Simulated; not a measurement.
# The AlP/GaP superlattice along [001]: levels across the interface, part 5 of 5

Aim: core levels and layer-resolved states across the AlP/GaP superlattice along [001].

DFT, PBE, plane-wave PAW, default files, scalar-relativistic.

So far, gap on the k-mesh (eV): step 3 (bands by layer) 1.44.

## (5) An end member: AlP

System of this step: AlP. It takes space group F-43m (No. 216, cubic). Conventional cell: a = 5.451 Å, b = 5.451 Å, c = 5.451 Å, α = 90.00°, β = 90.00°, γ = 90.00°. Al has 4 P at 2.36 Å nearest. P has 4 Al at 2.36 Å nearest. Farther neighbours are not listed.

The pure end member fixes one end of the scale.

The input, input.yaml:

```yaml
crystal:
  lattice:
    - [3.8540855109, 0.0, 0.0]
    - [0.0, 3.8540855109, 0.0]
    - [0.0, 0.0, 5.45155]
  atoms:
    - { symbol: Al, position: [0.0, 0.0, 0.0] }
    - { symbol: P, position: [0.5, 0.0, 0.25] }
    - { symbol: Al, position: [0.5, 0.5, 0.5] }
    - { symbol: P, position: [0.0, 0.5, 0.75] }
kpoints:
  mp_grid: { grid: [8, 8, 6] }
scf:
  occupations: { method: fermi_dirac, width: 0.02 }
  n_extra_bands: 8
hamiltonian:
  xc: pbe
  pseudopotentials: { kind: paw }
output:
  forces: true
  stress: true
  write_potential: true
  volumetric_format: []
  dos:
    projected: true
    de: 0.05
    e_range: [-30, 12]
    nscf_kmesh: { grid: [12, 12, 8] }
```

Started as:

```
$ dft run input.yaml --threads 8 --pin off --max-ram 12288MiB --backend cpu --events-out ev --progress --plain --runs-dir out
```

Numbers of over 12 decimals in the logs are rounded to 6 here.

What it wrote:

```text
[...]
Crystal: 4 atoms, lattice volume = 80.977 Å³
Basis set: ecut = 420 eV, 1539 PW (Γ), exchange–correlation on 54×54×80 points (8 copies of the dense FFT grid, shifted against one another)
Bands: 16, of which v1, the nominal top of the filled ones, is band 8 counted from 1 (7 counted from 0)
Symmetry: 16 space group operations
[...]
k-points: 60 of 384 (time reversal used)
[...]
SCF iter   1: F=—  HF=-2588.867098 eV  |F-HF|=—  |Δ(HF+E_count)|=         —  Δρ=1.28e-3  dr2=2.24e-3  ethr=1.77e-3  ⟨swp⟩=7.7  Hψ=7197  notcnv=0  defer=2
[...]
SCF iter   6: F=-2588.866488 eV  HF=-2588.866488 eV  |F-HF|=2.82e-11  |Δ(HF+E_count)|=   1.30e-9  Δρ=2.66e-7  dr2=7.99e-11  ethr=4.00e-11  ⟨swp⟩=11.5  Hψ=7085  notcnv=0
SCF 1 converged in 6 iterations: F = -2588.866488 eV  dr2 = 7.99e-11
[...]
SCF converged after 6 iterations
Free energy (F): -2588.866488 eV
[...]
Internal energy: -2588.866488 eV  (E = F + TS)
E sigma→0 (E₀):  -2588.866488 eV
Fermi energy:    5.881821 eV
[...]
--- Stress (GPa, compression-positive) ---
        2.755627       0.000000      -0.000000
        0.000000       2.755627      -0.000000
        0.000000      -0.000000       2.729220
  P = ⅓ Tr σ = 2.7468 GPa (27.468 kbar)
--- Band table (eV; the first three rows and the last of 60) ---
  k-point 0: bands = [... 4 lower, 2.9848, 5.0922, 5.0932, 5.0932, 6.6654, 7.5627, 8.4437, 9.6637, ... 4 higher]
  k-point 1: bands = [... 4 lower, 3.0804, 4.5186, 4.8609, 4.8609, 6.8405, 7.7356, 9.0439, 9.3635, ... 4 higher]
  k-point 2: bands = [... 4 lower, 3.3607, 3.3993, 4.3458, 4.3458, 7.3129, 8.2815, 8.6939, 9.8123, ... 4 higher]
  k-point 59: bands = [... 4 lower, 1.9071, 1.9071, 2.2689, 2.2689, 9.4119, 9.4119, 11.0558, 11.0558, ... 4 higher]
```

Run time: 2.1 s. Hardware: 8 threads of AMD EPYC 9B14 (Zen 4), shared host; peak memory 0.54 GiB; 14 s of CPU time.

This step gave:

```
free energy                                    : -2588.8665 eV
Fermi energy                                   : 5.882 eV
symmetry operations                            : 16
pressure                                       : 2.747 GPa
gap on the k-mesh                              : 1.571 eV
share of occupied states in no projected shell : 0.0075 of the occupied states in the window
```

Maxima picked by a test of local sharpness, so broad peaks and shoulders can be missing; peaks within 0.45 eV of a curve's cut are left out. Valence peaks, by row:

```
photon energy (eV)  binding energy (eV)  height (% of the maximum within 13 eV)  main shell  its share (%)
              21.2                9.659                                   15.59        P 3s          55.37
              21.2                4.909                                   69.01        P 3p          79.84
              21.2                1.109                                     100        P 3p           95.5
               150                9.609                                   55.89        P 3s          79.16
               150                4.909                                   73.46        P 3p          68.96
               150                1.609                                     100        P 3p          85.34
               150                1.109                                   99.36        P 3p          88.37
               400                9.609                                   84.03        P 3s          84.74
               400                4.909                                   84.29        P 3p          59.55
               400                1.609                                     100        P 3p          84.57
              1487                9.609                                     100        P 3s          90.98
              1487                4.909                                   58.34       Al 3s           48.1
              1487                1.659                                   45.59        P 3p          76.14
              9252                9.609                                     100        P 3s          93.88
              9252                4.909                                   37.27       Al 3s          66.56
```

From the valence-band maximum. Table of planar mean, electrostatic potential by z:

```
z (Å)  planar mean, electrostatic potential (eV)
 0.00                                      -1.17
 0.14                                      -1.22
 0.27                                      -1.36
 0.41                                      -1.56
 0.55                                      -1.84
 0.68                                      -2.31
 0.82                                      -3.03
 0.95                                      -3.94
 1.09                                      -4.83
 1.23                                      -5.44
 1.50                                      -5.44
 1.64                                      -4.83
 1.77                                      -3.94
 1.91                                      -3.03
 2.04                                      -2.31
 2.18                                      -1.84
 2.32                                      -1.56
 2.45                                      -1.36
 2.59                                      -1.22
 2.73                                      -1.17
 2.86                                      -1.22
 3.00                                      -1.36
 3.13                                      -1.56
 3.27                                      -1.84
 3.41                                      -2.31
 3.54                                      -3.03
 3.68                                      -3.94
 3.82                                      -4.83
 4.09                                      -5.66
 4.22                                      -5.44
 4.36                                      -4.83
 4.50                                      -3.94
 4.63                                      -3.03
 4.77                                      -2.31
 4.91                                      -1.84
 5.04                                      -1.56
 5.18                                      -1.36
 5.32                                      -1.22
```

Recipe: projected DOS times atomic cross section and asymmetry factor (unpolarised light, 90° from the beam), occupied states only, Fermi edge at 300 K, a Lorentzian width of 0.1 eV growing by 0.08 eV per eV of binding energy, and a resolution of 0.3 eV. Curves are cut 10 eV under the photon energy, above any shell that the free atom's threshold puts out of reach, or at the lower edge of the window: 11.2 eV at 21.2 eV, 13 eV at 150 eV, 13 eV at 400 eV, 13 eV at 1486.7 eV and 13 eV at 9251.7 eV. Matrix elements of the solid and inelastic losses aren't modelled, nor non-dipole terms, which matter above 3 keV.

How the area divides among the shells (%):

```
shell  21.2 eV  150 eV  400 eV  1486.7 eV  9251.7 eV
Al 3s      7.0     7.4    10.2       15.6       18.8
Al 3p      4.2     9.4     6.9        3.1        0.6
 P 3s      5.4    22.3    30.9       52.7       74.2
 P 3p     83.3    61.0    52.1       28.7        6.4
```

Cross sections used, in Mb an electron:

```
shell  21.2 eV  150 eV  400 eV  1486.7 eV  9251.7 eV
Al 3s     0.15   0.028  0.0054     3.5e-4     2.9e-6
Al 3p    0.070   0.018  0.0019     4.0e-5     5.9e-8
 P 3s    0.075   0.054   0.010     7.5e-4     7.2e-6
 P 3p     0.40   0.052  0.0063     1.6e-4     2.9e-7
```

## (6) An end member: GaP

System of this step: GaP. Symmetry: F-43m, No. 216, cubic system. The conventional cell has a = 5.451 Å, b = 5.451 Å, c = 5.451 Å, α = 90.00°, β = 90.00°, γ = 90.00°. Nearest to Ga lie 4 P at 2.36 Å. Nearest to P lie 4 Ga at 2.36 Å. Farther neighbours are not listed.

The pure end member fixes one end of the scale.

input.yaml, the sections that differ from step 5:

```yaml
crystal:
  lattice:
    - [3.8540855109, 0.0, 0.0]
    - [0.0, 3.8540855109, 0.0]
    - [0.0, 0.0, 5.4505]
  atoms:
    - { symbol: Ga, position: [0.0, 0.0, 0.0] }
    - { symbol: P, position: [0.5, 0.0, 0.25] }
    - { symbol: Ga, position: [0.5, 0.5, 0.5] }
    - { symbol: P, position: [0.0, 0.5, 0.75] }
# kpoints, scf, hamiltonian, output: as in step 5
```

What it wrote:

```text
[...]
Crystal: 4 atoms, lattice volume = 80.962 Å³
Basis set: ecut = 420 eV, 1539 PW (Γ), exchange–correlation on 54×54×80 points (8 copies of the dense FFT grid, shifted against one another)
Bands: 26, of which v1, the nominal top of the filled ones, is band 18 counted from 1 (17 counted from 0)
Symmetry: 16 space group operations
[...]
k-points: 60 of 384 (time reversal used)
[...]
SCF iter   1: F=—  HF=-9079.101807 eV  |F-HF|=—  |Δ(HF+E_count)|=         —  Δρ=1.58e-3  dr2=2.91e-3  ethr=1.77e-3  ⟨swp⟩=7.2  Hψ=8152  notcnv=0
[...]
SCF iter   7: F=-9079.098990 eV  HF=-9079.098990 eV  |F-HF|=1.10e-9  |Δ(HF+E_count)|=   4.61e-8  Δρ=2.38e-6  dr2=1.84e-9  ethr=2.78e-10  ⟨swp⟩=13.5  Hψ=11564  notcnv=0
SCF 1 converged in 7 iterations: F = -9079.098990 eV  dr2 = 1.84e-9
[...]
SCF converged after 7 iterations
Free energy (F): -9079.098990 eV
[...]
Internal energy: -9079.098990 eV  (E = F + TS)
E sigma→0 (E₀):  -9079.098990 eV
Fermi energy:    7.884002 eV
[...]
--- Stress (GPa, compression-positive) ---
        2.517015       0.000000       0.000000
        0.000000       2.517015      -0.000000
        0.000000      -0.000000       2.489162
  P = ⅓ Tr σ = 2.5077 GPa (25.077 kbar)
--- Band table (eV; the first three rows and the last of 60) ---
  k-point 0: bands = [... 14 lower, 4.4018, 7.0848, 7.0850, 7.0850, 8.7403, 8.9088, 8.9135, 10.9707, ... 4 higher]
  k-point 1: bands = [... 14 lower, 4.5186, 6.2170, 6.7592, 6.7592, 8.6786, 9.2796, 9.7065, 10.6779, ... 4 higher]
  k-point 2: bands = [... 14 lower, 4.8612, 4.8612, 6.0838, 6.0838, 8.8449, 9.8612, 10.0009, 10.8869, ... 4 higher]
  k-point 59: bands = [... 14 lower, 3.5106, 3.5106, 3.6653, 3.6653, 11.7861, 11.7861, 11.9478, 11.9478, ... 4 higher]
```

Run time: 2.8 s. Hardware: 8 threads; peak memory 0.58 GiB; 20 s of CPU time.

Numbers from this step:

* free energy: -9079.0990 eV
* Fermi energy: 7.884 eV
* pressure: 2.508 GPa
* gap on the k-mesh: 1.594 eV
* share of occupied states in no projected shell: 0.0026 of the occupied states in the window

From the valence-band maximum. The planar mean, electrostatic potential by z:

```
z (Å)  planar mean, electrostatic potential (eV)
 0.00                                      -2.65
 0.14                                      -2.63
 0.27                                      -2.57
 0.41                                      -2.51
 0.55                                      -2.54
 0.68                                      -2.85
 0.82                                      -3.47
 0.95                                      -4.33
 1.09                                      -5.23
 1.23                                      -5.87
 1.50                                      -5.87
 1.64                                      -5.23
 1.77                                      -4.33
 1.91                                      -3.47
 2.04                                      -2.85
 2.18                                      -2.54
 2.32                                      -2.51
 2.45                                      -2.57
 2.59                                      -2.63
 2.73                                      -2.65
 2.86                                      -2.63
 3.00                                      -2.57
 3.13                                      -2.51
 3.27                                      -2.54
 3.41                                      -2.85
 3.54                                      -3.47
 3.68                                      -4.33
 3.82                                      -5.23
 4.09                                      -6.09
 4.22                                      -5.87
 4.36                                      -5.23
 4.50                                      -4.33
 4.63                                      -3.47
 4.77                                      -2.85
 4.91                                      -2.54
 5.04                                      -2.51
 5.18                                      -2.57
 5.31                                      -2.63
```

The spectra weight each projected shell by its atomic cross section (Dirac–Hartree–Slater) and angular factor, for unpolarised light with the analyser at 54.7° from the beam. Broadening, on top of any smearing of the DOS itself: a Gaussian of 0.45 eV and a Lorentzian of 0.05 eV plus 0.08 times the binding energy (full widths), Fermi edge at 77 K. Curves are cut 10 eV under the photon energy, above any shell that the free atom's threshold puts out of reach, or at the lower edge of the window: 11.2 eV at 21.2 eV, 16.2 eV at 150 eV, 16.2 eV at 900 eV, 16.2 eV at 1486.7 eV and 16.2 eV at 5950 eV. Dipole terms alone, which is rough above 3 keV; no background, satellites or final-state effects.

How the area divides among the shells (%):

```
shell  21.2 eV  150 eV  900 eV  1486.7 eV  5950 eV
Ga 4s      0.4     0.4     1.8        3.6     22.6
Ga 4p     29.3     0.2     1.4        2.3      5.9
Ga 3d      0.0    94.9    90.3       84.9     47.8
 P 3s      3.8     1.2     3.4        5.7     20.3
 P 3p     66.5     3.2     3.1        3.4      3.4
```

Cross sections used, in Mb an electron:

```
shell  21.2 eV  150 eV  900 eV  1486.7 eV  5950 eV
Ga 4s   0.0091   0.022  0.0014     5.8e-4   3.3e-5
Ga 4p     0.35  0.0076  6.4e-4     2.1e-4   5.0e-6
Ga 3d        -    0.57  0.0079     0.0015   7.6e-6
 P 3s    0.075   0.054  0.0022     7.5e-4   2.4e-5
 P 3p     0.40   0.052  7.2e-4     1.6e-4   1.5e-6
```

## (7) Summary of results

- spread of the P level over the listed sites: 0.32 eV

In words: No offset is given: the bulk runs kept a spacing along [001] that differs by 1.9 % from that of the relaxed layers, so they aren't the layers' strain state. Over the listed sites the core levels spread as follows: P 0.32 eV. Among the sites run, the most bound P 2p level is that of P45 (GaP middle), bonded to 4 Ga; the least bound, 0.32 eV shallower, that of P13 (AlP middle), bonded to 4 Al. That is the order that electronegative neighbours give as a rule, though screening of the hole enters too. These are excitation energies with the electron kept in the cell, so its attraction to the hole, which differs by site, enters the order. At 21.2 eV the valence spectrum has its highest listed peaks within 10.8 eV at 2.1 eV (P 3p) and 5.2 eV (P 3p). At 1486.7 eV the valence spectrum has its highest listed peaks within 13 eV at 2.2 eV (P 3p), 6.0 eV (Ga 4s) and 9.9 eV (P 3s), and the deeper Ga 3d line at 14.3 eV is higher still (without the spin–orbit splitting that a measurement shows). The shell named is the one with most of the intensity, cross sections included, not always the one with most states there. In the main run, from 1486.7 eV towards hard X-rays the P 3s share grows by 26 points, as its cross section falls more slowly with photon energy than those of the shells it gains on. Semilocal functionals put filled localised shells such as Ga 3d too near the top of the filled states.

[Logs are printed without paths, hosts, clocks, repeated set-up lines and the standing remarks that a program may print on its own settings, such as how far it seeks lower states.]

[Hosts, paths, dates, database ids (printed as entryN), source tags and the programs' standing remarks are cut or masked in the printed files.]

[Maps of the electrostatic potential energy from the program leave out the sawtooth potential of an applied field or a dipole correction, so their vacuum need not be flat; work functions include it.]
